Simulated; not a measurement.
**Magnetic state of SrCuO2 from several starts**

A self-consistent run ends on one state, which hangs on the start. Several orders of SrCuO2 are therefore started and their energies compared.

Calculated with an electronic-structure code; PBEsol with U = 6 eV on Cu d; plane-wave spin-polarised DFT, collinear, default PAW files, self-consistent single point.

### 1. The structure

The structure is orthorhombic, space group Cmcm (No. 63). The conventional cell has a = 3.577 Å, b = 16.342 Å, c = 3.918 Å, α = 90.00°, β = 90.00°, γ = 90.00°. Nearest to Sr lie 7 O at 2.27 to 2.68 Å. Nearest to Cu lie 4 O at 1.94 to 1.96 Å. Nearest to O lie 3 Cu at 1.96 Å and 2 Sr at 2.68 Å. O has 1 Cu at 1.94 Å and 5 Sr at 2.27 to 2.65 Å nearest. Farther neighbours and most contacts between anions are not listed.

As a file:

```cif
data_structure
_symmetry_space_group_name_H-M 'Cmcm'
_symmetry_Int_Tables_number 63
_cell_length_a 3.5770
_cell_length_b 16.3420
_cell_length_c 3.9182
_cell_angle_alpha 90.000
_cell_angle_beta 90.000
_cell_angle_gamma 90.000
_cell_volume 229.04
loop_
_atom_site_label
_atom_site_type_symbol
_atom_site_symmetry_multiplicity
_atom_site_Wyckoff_symbol
_atom_site_fract_x
_atom_site_fract_y
_atom_site_fract_z
_atom_site_occupancy
Sr1 Sr 4 c 0.50000 0.82000 0.25000 1
Cu1 Cu 4 c 0.50000 0.56200 0.25000 1
O1 O 4 c 0.00000 0.94200 0.25000 1
O2 O 4 c 0.50000 0.68100 0.25000 1
```

### 2. Order 1, typed as ferro ++

The first start has every moment pointing the same way.

Contents of input.yaml:

```yaml
crystal:
  lattice:
    - [1.7885, -8.171, 0.0]
    - [1.7885, 8.171, 0.0]
    - [0.0, 0.0, 3.9182]
  atoms:
    - { symbol: Sr, position: [0.68, 0.32, 0.25] }
    - { symbol: Sr, position: [0.32, 0.68, 0.75] }
    - { symbol: Cu, position: [0.938, 0.062, 0.25], spin: 1.0 }
    - { symbol: Cu, position: [0.062, 0.938, 0.75], spin: 1.0 }
    - { symbol: O, position: [0.058, 0.942, 0.25] }
    - { symbol: O, position: [0.942, 0.058, 0.75] }
    - { symbol: O, position: [0.819, 0.181, 0.25] }
    - { symbol: O, position: [0.181, 0.819, 0.75] }
magnetization:
  spin_polarized: true
kpoints:
  mp_grid: { grid: [6, 6, 6] }
hamiltonian:
  xc: pbesol
  hubbard:
    sites: [{ species: Cu, l: d, u_eff: 6.0 }]
    projectors: ortho-atomic
scf:
  occupations: { method: fermi_dirac, width: 0.1 }
checkpoint:
  write: ground.run
  compress: false
  write_wavefunctions: false
  write_every: 100000
```

Launch:

```sh
dft run input.yaml --threads 4 --pin off --max-ram 15360MiB --backend cpu --events-out ev --progress --plain --runs-dir out
```

Numbers of over 12 decimals in the logs are rounded to 6 here.

The log of the run:

```text
basis.fft_grid_basis auto: the FFT boxes are laid along the combinations [[1, 1, 0], [0, 1, 0], [0, 0, 1]] of the cell's own vectors, 3.577, 8.364 and 3.918 Å long. The dense box has 24×60×27 points. Along the cell's own vectors, as sized, it would have 60×60×27, 2.50 times as many. Of the 8 symmetry operations that the crystal satisfies within crystal.symmetry.tolerance (time reversal apart; of a slab, those that ke [...]
Engine: dft, aarch64-unknown-linux-gnu
Pseudopotentials: kind: paw
Pseudopotential: Sr, paw, valence charge 10, recommended cutoff 420 eV (normal), Sr.paw
Pseudopotential: Cu, paw, valence charge 19, recommended cutoff 420 eV (normal), Cu.paw
Pseudopotential: O, paw, valence charge 6, recommended cutoff 420 eV (normal), O.paw
Functional definition: PBEsol
  exchange = pbesol_x
  correlation = pbesol_c
Crystal: 8 atoms, lattice volume = 114.520 Å³
Basis set: ecut = 420 eV, 2223 PW (Γ), FFT grids on a1+a2, a2, a3
Bands: 51, of which v1, the nominal top of the filled ones, is band 41 counted from 1 (40 counted from 0)
Symmetry: 8 space group operations
Space group: Cmcm (ITA 63), of the structure as read, at distance tolerance 4.9e-5 Å
Magnetic group: BNS 63.457 (UNI 555), of the structure as read, at distance tolerance 4.9e-5 Å
k-points: 52 of 216
Non-local potential: Sr, projectors of the file, l = 0: 3, l = 1: 2, l = 2: 2
Non-local potential: Cu, projectors of the file, l = 0: 3, l = 1: 2, l = 2: 3, l = 3: 1
Non-local potential: O, projectors of the file, l = 0: 2, l = 1: 2, l = 2: 1
PAW form: soft (Blöchl's): semilocal exchange-correlation on the pseudo side does not see the compensation charge
PAW frozen core: Sr, regenerated for the run's functional, and the local potential with it (the file was generated under x = pbe(κ = 0.804, μ = 0.219515), c = pbe(β = 0.066725))
PAW frozen core: Cu, regenerated for the run's functional, and the local potential with it (the file was generated under x = pbe(κ = 0.804, μ = 0.219515), c = pbe(β = 0.066725))
PAW frozen core: O, regenerated for the run's functional, and the local potential with it (the file was generated under x = pbe(κ = 0.804, μ = 0.219515), c = pbe(β = 0.066725))
PAW one-centre angular grid: Sr, 110 points (default); XC on 64 Gauss nodes
PAW one-centre angular grid: Cu, 590 points (default); XC on 64 Gauss nodes
PAW one-centre angular grid: O, 110 points (default); XC on 64 Gauss nodes
Initial density: superposition of atomic densities (chi_scale 0.1, normalization cell, long waves kept (reshape's long-wave potential 0.56 eV rms))
Starting moments: Σ|m| = 2 μB on 2 of 8 sites
Initial wavefunctions: pseudopotential atomic-orbital guess
Functional: x = pbesol(κ = 0.804, μ = 0.123457), c = pbesol(β = 0.046)
SCF iter   1: F=—  HF=-22411.542145 eV  |F-HF|=—  |Δ(HF+E_count)|=         —  Δρ=9.12e-2 (↑9.12e-2 ↓5.93e-2)  dr2=4.85e1  dr2_m=1.76e0  M=0.815 μB ∫|m|=0.918 μB  β_m=0.30  ethr=3.10e-3  ⟨swp⟩=9.6  Hψ=26841  notcnv=0  defer=3
preconditioner: auto → Kerker (q_TF=auto, 2.581 Å⁻¹)  [metal: Δε(μ)=0.010 eV  Ē_g=11.533 eV  σ=0.100 eV  W_gap=0.03  n_scr=32 (ndim 8)  ℏωp=27.3 eV  f_vac=0.008  D(μ)=3.72/eV (n_scr^D=32)]
spin=Collinear: Kerker preconditioning applied to the charge; magnetization (m = ρ↑ − ρ↓) channel mixes plain (no charge-response kernel on spin).
SCF iter   2: F=—  HF=-22408.700268 eV  |F-HF|=—  |Δ(HF+E_count)|=    2.84e0  Δρ=4.55e-2 (↑4.55e-2 ↓4.08e-2)  dr2=1.22e1  dr2_m=1.33e0  M=0.509 μB ∫|m|=0.631 μB  β_m=0.30  ethr=3.10e-3  ⟨swp⟩=3.0  Hψ=10015  notcnv=0  defer=100
SCF iter   3: F=—  HF=-22407.886742 eV  |F-HF|=—  |Δ(HF+E_count)|=   8.14e-1  Δρ=3.52e-2 (↑3.52e-2 ↓2.02e-2)  dr2=7.10e0  dr2_m=5.35e-1  M=0.639 μB ∫|m|=0.739 μB  β_m=0.30  ethr=3.10e-3  ⟨swp⟩=3.3  Hψ=8338  notcnv=0  defer=158
SCF iter   4: F=—  HF=-22407.055470 eV  |F-HF|=—  |Δ(HF+E_count)|=   8.31e-1  Δρ=2.36e-2 (↑1.83e-2 ↓2.36e-2)  dr2=2.86e0  dr2_m=3.66e-1  M=0.581 μB ∫|m|=0.659 μB  β_m=0.30  ethr=3.10e-3  ⟨swp⟩=3.7  Hψ=8312  notcnv=0  defer=183
SCF iter   5: F=—  HF=-22406.494787 eV  |F-HF|=—  |Δ(HF+E_count)|=   5.61e-1  Δρ=2.12e-2 (↑1.39e-2 ↓2.12e-2)  dr2=1.04e0  dr2_m=2.36e-1  M=0.529 μB ∫|m|=0.596 μB  β_m=0.30  ethr=3.10e-3  ⟨swp⟩=3.5  Hψ=7795  notcnv=0  defer=302
SCF iter   6: F=—  HF=-22406.408060 eV  |F-HF|=—  |Δ(HF+E_count)|=   8.67e-2  Δρ=1.70e-2 (↑1.03e-2 ↓1.70e-2)  dr2=4.14e-1  dr2_m=1.56e-1  M=0.479 μB ∫|m|=0.537 μB  β_m=0.30  ethr=1.27e-3  ⟨swp⟩=3.2  Hψ=6316  notcnv=0  defer=358
SCF iter   7: F=—  HF=-22406.230967 eV  |F-HF|=—  |Δ(HF+E_count)|=   1.77e-1  Δρ=1.14e-2 (↑1.14e-2 ↓1.09e-2)  dr2=7.87e-2  dr2_m=1.07e-1  M=0.426 μB ∫|m|=0.481 μB  β_m=0.30  ethr=5.05e-4  ⟨swp⟩=3.5  Hψ=9536  notcnv=0  defer=421
SCF iter   8: F=—  HF=-22406.274634 eV  |F-HF|=—  |Δ(HF+E_count)|=   4.37e-2  Δρ=1.05e-2 (↑1.05e-2 ↓6.38e-3)  dr2=4.84e-2  dr2_m=6.15e-2  M=0.404 μB ∫|m|=0.455 μB  β_m=0.30  ethr=9.60e-5  ⟨swp⟩=2.0  Hψ=7805  notcnv=0  defer=421
SCF iter   9: F=—  HF=-22406.330669 eV  |F-HF|=—  |Δ(HF+E_count)|=   5.60e-2  Δρ=8.92e-3 (↑8.92e-3 ↓2.63e-3)  dr2=5.82e-2  dr2_m=3.22e-2  M=0.394 μB ∫|m|=0.443 μB  β_m=0.30  ethr=5.90e-5  ⟨swp⟩=2.0  Hψ=10098  notcnv=0  defer=428
Mixer restart at iter 9: flushing history
spin-set hold released at iteration 9 (site moments contracting): the magnetisation degrees of freedom join the quasi-Newton model from the next iteration; the mixer history was flushed
[...]
SCF iter  14: F=—  HF=-22406.361165 eV  |F-HF|=—  |Δ(HF+E_count)|=   1.78e-3  Δρ=8.84e-4 (↑8.84e-4 ↓7.39e-4)  dr2=2.43e-3  dr2_m=6.96e-5  M=-0.003 μB ∫|m|=0.006 μB  β_m=0.86  ethr=1.25e-6  ⟨swp⟩=2.1  Hψ=8726  notcnv=0  defer=428
SCF iter  15: F=—  HF=-22406.360810 eV  |F-HF|=—  |Δ(HF+E_count)|=   3.55e-4  Δρ=3.57e-4 (↑2.83e-4 ↓3.57e-4)  dr2=3.10e-4  dr2_m=4.17e-5  M=-0.005 μB ∫|m|=0.008 μB  β_m=0.92  ethr=1.25e-6  ⟨swp⟩=2.0  Hψ=8016  notcnv=0  defer=428
SCF iter  16: F=—  HF=-22406.360803 eV  |F-HF|=—  |Δ(HF+E_count)|=   7.38e-6  Δρ=9.09e-5 (↑8.49e-5 ↓9.09e-5)  dr2=1.24e-4  dr2_m=1.03e-6  M=0.001 μB ∫|m|=0.002 μB  β_m=0.91  ethr=3.79e-7  ⟨swp⟩=2.0  Hψ=7096  notcnv=0  defer=428
SCF iter  17: F=—  HF=-22406.360788 eV  |F-HF|=—  |Δ(HF+E_count)|=   1.46e-5  Δρ=8.44e-5 (↑8.44e-5 ↓6.91e-5)  dr2=4.97e-5  dr2_m=1.51e-6  M=-0.001 μB ∫|m|=0.002 μB  β_m=0.85  ethr=1.51e-7  ⟨swp⟩=2.0  Hψ=6829  notcnv=0  defer=428
SCF iter  18: F=—  HF=-22406.360773 eV  |F-HF|=—  |Δ(HF+E_count)|=   1.52e-5  Δρ=5.59e-5 (↑2.16e-5 ↓5.59e-5)  dr2=1.26e-5  dr2_m=8.10e-7  M=-0.001 μB ∫|m|=0.001 μB  β_m=0.93  ethr=6.06e-8  ⟨swp⟩=2.1  Hψ=7346  notcnv=0  defer=428
SCF iter  19: F=—  HF=-22406.360771 eV  |F-HF|=—  |Δ(HF+E_count)|=   2.41e-6  Δρ=3.29e-5 (↑3.28e-5 ↓3.29e-5)  dr2=5.03e-7  dr2_m=1.02e-6  M=0.001 μB ∫|m|=0.001 μB  β_m=0.96  ethr=1.54e-8  ⟨swp⟩=2.0  Hψ=6581  notcnv=0  defer=428
SCF iter  20: F=—  HF=-22406.360772 eV  |F-HF|=—  |Δ(HF+E_count)|=   9.86e-7  Δρ=1.74e-5 (↑1.51e-5 ↓1.74e-5)  dr2=6.41e-7  dr2_m=6.42e-8  M=0.000 μB ∫|m|=0.000 μB  β_m=0.91  ethr=6.13e-10  ⟨swp⟩=2.0  Hψ=8549  notcnv=0  defer=428
iter 21 did not close the SCF: its close was put off for a magnetic moment that had not settled (scf_convergence_deferred on its scf_iter line)
SCF iter  21: F=-22406.360772 eV  HF=-22406.360772 eV  |F-HF|=1.99e-8  |Δ(HF+E_count)|=   5.08e-8  Δρ=2.55e-6 (↑1.65e-6 ↓2.55e-6)  dr2=1.53e-8  dr2_m=6.20e-10  M=-0.000 μB ∫|m|=0.000 μB  β_m=0.86  ethr=1.22e-10  ⟨swp⟩=1.4  Hψ=13778  notcnv=0
SCF iter  22: F=-22406.360772 eV  HF=-22406.360772 eV  |F-HF|=2.47e-9  |Δ(HF+E_count)|=  2.84e-10  Δρ=1.46e-6 (↑1.46e-6 ↓1.21e-6)  dr2=6.73e-9  dr2_m=8.02e-11  M=-0.000 μB ∫|m|=0.000 μB  ethr=1.87e-11  ⟨swp⟩=1.0  Hψ=14846  notcnv=0
SCF 1 converged in 22 iterations: F = -22406.360772 eV  dr2 = 6.73e-9
  greatest PAW one-centre occupation: 1.000 electrons in one spin orbital (limit 2), on the Cu atom at site 3 (counted from 0), in its partial waves of l = 0
WARN: the starting moments were not kept: the SCF closed with an absolute magnetisation of 1.5e-5 μB, where they sum to 2 μB in size (2 sites). That is at most 0.1 of that sum. Measured as dr2_m measures the in/out step, that magnetisation stands 1.3e-10 eV from none, at or under the dr2_threshold of 1.0e-7 eV: it is no larger than a step whose dr2_m would equal this threshold. The system may hold no moment; this SCF [...]
SCF converged after 22 iterations
Magnetization: -0.0000 μB (41.0000 up, 41.0000 down)
Absolute magnetization: 0.0000 μB (∫|ρ↑−ρ↓|, with the PAW one-centre terms)
Spin contamination: 0.0000 ħ² per cell (⟨S²⟩ above its minimum at these occupations)
Per-site moments (μB) at R_I (Å): [(-4.7420367998495546e-8, 0.937009), (-4.742036806756098e-8, 0.937009), (-4.177005611497382e-6, 0.802188), (-4.177005611501629e-6, 0.802188), (1.3726979799744546e-6, 0.808578), (1.372697979843823e-6, 0.808578), (8.110128091647707e-8, 0.802188), (8.110128081714535e-8, 0.802188)]
Free energy (F): -22406.360772 eV
Harris-Foulkes:  -22406.360772 eV  (|F-HF|=2.47e-9)
Internal energy: -22406.333367 eV  (E = F + TS)
E sigma→0 (E₀):  -22406.347069 eV
Entropy (-TS):   -0.027405 eV (-3.426 meV/atom)
Fermi energy:    9.281846 eV
--- Per-component energies (eV) ---
  E_band       = -1126.134244
  E_kinetic    = 1787.538220
  E_local      = -14587.880198  (includes V_loc(G=0)·N_el)
  E_nonlocal   = 1395.321635
  E_hartree    = 6196.967384
  E_xc         = -812.446359
  E_vxc        = -927.376648  (∫ρ·V_xc dr)
  E_hubbard    = 2.252492  (on-site DFT+U / exact-exchange correction)
  E_vhub       = -52.783833  (the Hubbard potential's part of the band-sum identity)
  E_paw        = -9156.197108  (= ΣΔE_a)
  E_vpaw       = -1134.891603  (= ΣTr[D̂ρ^β])
  E_aug_tail   = 0.010364  (compensation charges beyond the density's cutoff)
  E_ewald      = -7232.722047
  E_core_change = 0.822251  (= ΣΔE_core)
  E_smearing   = -0.027405  (= −TS)
  E_closure    = 0.000000  (closes the sum)
  Σ components = -22406.360772   (vs F -22406.360772, Δ=0.00e0)
Occupation matrices written to <dir>
```

Run time: 15 s. Hardware: 4 threads of Arm Neoverse V2, shared host; peak memory 0.8 GiB.

The site moment vanishes on all atoms.

The run ends non-magnetic by the rule used here (no moment over 0.15 μB; the largest is 0.000).

### 3. Order 2, typed as antiferro +−

Now an order with opposed moments, at the same cutoff and smearing.

input.yaml, as its differences from that of step 2:

```diff
@@ -9,3 +9,3 @@
     - { symbol: Cu, position: [0.938, 0.062, 0.25], spin: 1.0 }
-    - { symbol: Cu, position: [0.062, 0.938, 0.75], spin: 1.0 }
+    - { symbol: Cu, position: [0.062, 0.938, 0.75], spin: -1.0 }
     - { symbol: O, position: [0.058, 0.942, 0.25] }
```

The log of the run:

```text
[...]
Crystal: 8 atoms, lattice volume = 114.520 Å³
Basis set: ecut = 420 eV, 2223 PW (Γ), FFT grids on a1+a2, a2, a3
Bands: 51, of which v1, the nominal top of the filled ones, is band 41 counted from 1 (40 counted from 0)
Symmetry: 4 space group operations
[...]
k-points: 52 of 216 (time reversal used)
[...]
Starting moments: Σ|m| = 2 μB on 2 of 8 sites
Starting magnetic order: antiferromagnet; an inversion exchanges its spin sublattices: spin-degenerate at every k-point
[...]
SCF iter   1: F=—  HF=-22411.541329 eV  |F-HF|=—  |Δ(HF+E_count)|=         —  Δρ=7.67e-2 (↑7.67e-2 ↓7.67e-2)  dr2=4.79e1  dr2_m=1.77e0  M=0.000 μB ∫|m|=0.869 μB  β_m=0.30  ethr=3.10e-3  ⟨swp⟩=9.0  Hψ=26662  notcnv=0  defer=24
[...]
SCF iter  27: F=-22406.360772 eV  HF=-22406.360772 eV  |F-HF|=7.89e-10  |Δ(HF+E_count)|=  5.46e-11  Δρ=5.84e-7 (↑5.84e-7 ↓4.47e-7)  dr2=8.36e-10  dr2_m=1.28e-11  M=0.000 μB ∫|m|=0.000 μB  ethr=2.10e-12  ⟨swp⟩=1.0  Hψ=13003  notcnv=0
SCF 1 converged in 27 iterations: F = -22406.360772 eV  dr2 = 8.36e-10
[...]
SCF converged after 27 iterations
Magnetization: 0.0000 μB (41.0000 up, 41.0000 down)
Absolute magnetization: 0.0000 μB (∫|ρ↑−ρ↓|, with the PAW one-centre terms)
[...]
Per-site moments (μB) at R_I (Å): [(-5.413121719828479e-9, 0.937009), (3.693311102049657e-9, 0.937009), (1.3422750931896575e-6, 0.802188), (1.7669803570083217e-6, 0.802188), (2.6808396179683182e-8, 0.808578), (-1.805064353890924e-7, 0.808578), (-1.5998388233349027e-7, 0.802188), (1.8051351037423892e-7, 0.802188)]
Free energy (F): -22406.360772 eV
[...]
Internal energy: -22406.333367 eV  (E = F + TS)
E sigma→0 (E₀):  -22406.347069 eV
Entropy (-TS):   -0.027405 eV (-3.426 meV/atom)
Fermi energy:    9.281860 eV
[...]
Occupation matrices written to <dir>
```

Elapsed: 31 s, on 4 threads; peak memory 0.77 GiB; 2 min of CPU time.

The site moment vanishes on all atoms.

The run ends non-magnetic by the rule used here (no moment over 0.15 μB; the largest is 0.000).

### 4. Run 3 (antiferro q=(0,0,1/2) +−+−)

Wavevectors q are in fractions of the reciprocal vectors of the first cell as typed.

The cell is doubled to 16 atoms to hold this order.

input.yaml, the sections that differ from step 3:

```yaml
crystal:
  lattice:
    - [1.7885, -8.171, 0.0]
    - [1.7885, 8.171, 0.0]
    - [0.0, 0.0, 7.8364]
  atoms:
    - { symbol: Sr, position: [0.68, 0.32, 0.125] }
    - { symbol: Sr, position: [0.68, 0.32, 0.625] }
    - { symbol: Sr, position: [0.32, 0.68, 0.375] }
    - { symbol: Sr, position: [0.32, 0.68, 0.875] }
    - { symbol: Cu, position: [0.938, 0.062, 0.125], spin: 1.0 }
    - { symbol: Cu, position: [0.938, 0.062, 0.625], spin: -1.0 }
    - { symbol: Cu, position: [0.062, 0.938, 0.375], spin: 1.0 }
    - { symbol: Cu, position: [0.062, 0.938, 0.875], spin: -1.0 }
    - { symbol: O, position: [0.058, 0.942, 0.125] }
    - { symbol: O, position: [0.058, 0.942, 0.625] }
    - { symbol: O, position: [0.942, 0.058, 0.375] }
    - { symbol: O, position: [0.942, 0.058, 0.875] }
    - { symbol: O, position: [0.819, 0.181, 0.125] }
    - { symbol: O, position: [0.819, 0.181, 0.625] }
    - { symbol: O, position: [0.181, 0.819, 0.375] }
    - { symbol: O, position: [0.181, 0.819, 0.875] }
kpoints:
  mp_grid: { grid: [6, 6, 3] }
# magnetization, hamiltonian, scf, checkpoint: as in step 3
```

The log of the run:

```text
[...]
Crystal: 16 atoms, lattice volume = 229.040 Å³
Basis set: ecut = 420 eV, 4425 PW (Γ), FFT grids on a1+a2, a2, a3
Bands: 101, of which v1, the nominal top of the filled ones, is band 82 counted from 1 (81 counted from 0)
Symmetry: 4 space group operations
[...]
k-points: 34 of 108
[...]
Starting moments: Σ|m| = 4 μB on 4 of 16 sites
[...]
Free energy (F): -44813.202472 eV
[...]
Internal energy: -44813.201510 eV  (E = F + TS)
E sigma→0 (E₀):  -44813.201991 eV
Entropy (-TS):   -0.000962 eV (-0.060 meV/atom)
Fermi energy:    9.366744 eV
[...]
Occupation matrices written to <dir>
[key lines of the parts left out:]
SCF converged after 21 iterations
Magnetization: 0.0000 μB (82.0000 up, 82.0000 down)
```

It took 23 s on 4 threads; peak memory 1.6 GiB.

Site moment by atom:

| atom | site moment (μB) |
| --- | --- |
| Sr1 | 0.004 |
| Sr2 | -0.004 |
| Sr3 | 0.004 |
| Sr4 | -0.004 |
| Cu5 | 0.493 |
| Cu6 | -0.493 |
| Cu7 | 0.493 |
| Cu8 | -0.493 |
| O9 | 0.078 |
| O10 | -0.078 |
| O11 | 0.078 |
| O12 | -0.078 |
| O13 | 0.066 |
| O14 | -0.066 |
| O15 | 0.066 |
| O16 | -0.066 |

The run ends antiferromagnetic, with moments up to 0.493 μB, 30.1 meV an atom below the first run in free energy.

(Continued in part 2 of 3.)

[Logs and program files are shortened in this print: banners, set-up blocks, solver, clock and traceback lines can be left out without a mark of their own.]

[Logs are printed without paths, hosts, clocks, repeated set-up lines and the standing remarks that a program may print on its own settings, such as how far it seeks lower states.]

[Hosts, paths, dates, database ids (printed as entryN), source tags and the programs' standing remarks are cut or masked in the printed files.]

[Where a cell is said to come from a database of computed structures, the database is the Materials Project.]
